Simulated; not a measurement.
Records of electronic-structure calculations.

### Cs2CoCl4: parallel and opposed starts

Symmetry: Pnma, No. 62, orthorhombic system. The conventional cell has a = 9.823 Å, b = 7.376 Å, c = 12.950 Å, α = 90.00°, β = 90.00°, γ = 90.00°. Cs has 11 Cl at 3.61 to 4.14 Å and 1 Co at 3.98 Å nearest. Nearest to Cs lie 9 Cl at 3.46 to 3.82 Å. Co has 4 Cl at 2.25 to 2.26 Å nearest. Nearest to Cl lie 1 Co at 2.26 Å and 5 Cs at 3.54 to 4.14 Å. Nearest to Cl lie 1 Co at 2.26 Å and 5 Cs at 3.46 to 4.00 Å. Cl has 1 Co at 2.25 Å and 5 Cs at 3.50 to 4.13 Å nearest. Farther neighbours and most contacts between anions are not listed.

* method: PBEsol with U = 3.5 eV on Co d; plane-wave spin-polarised DFT, collinear, default PAW files, self-consistent single point (and 2 further levels or steps)
* program: unnamed code
* settings of one run: cutoff 420 eV, 4×4×2 k-mesh, Fermi-Dirac occupations, smearing width 0.1 eV, start orbitals atoms, PAW set soft 2
* cost: 5 runs, 59 s in all on 1 × NVIDIA GB200 with 32 threads of Arm Neoverse V2, shared host (the runs of this entry)
* notes: In doubt: couplings from runs with rigid moments are approximate, which bears on exchange couplings and what follows from them. Functional: PBEsol with U = 3.5 eV on Co d. The cell is a computed entry of a database, at its computed volume; whether it is the phase that this substance takes at low temperature was not checked, so the results belong to this structure alone. A coupling run on the lowest state with moments reads a negative rotation (-1.4 meV a cell at q = (0.00, -0.50, -0.50) of its cell, a point of a coarse mesh), so another order, collinear or not, may lie lower; for orders in the ranking the self-consistent energies outweigh this reading.
* lowest state found: antiferromagnetic (initial antiferro ++−−)
* largest site moment in that state: 2.48 μB
* net moment a cell in that state: 0 μB
* next state: ferrimagnetic, 0.249 meV a magnetic atom higher

Of the runs that finished, the antiferromagnetic state from the start «antiferro ++−−» lies lowest, with moments up to 2.48 μB, 0.25 meV a magnetic atom below the next, a ferrimagnetic state. The two lowest states lie so close that the mesh, the functional or spin–orbit coupling could swap them.

[Hosts, paths, dates, database ids (printed as entryN), source tags and the programs' standing remarks are cut or masked in the printed files.]

[Where a cell is said to come from a database of computed structures, the database is the Materials Project.]
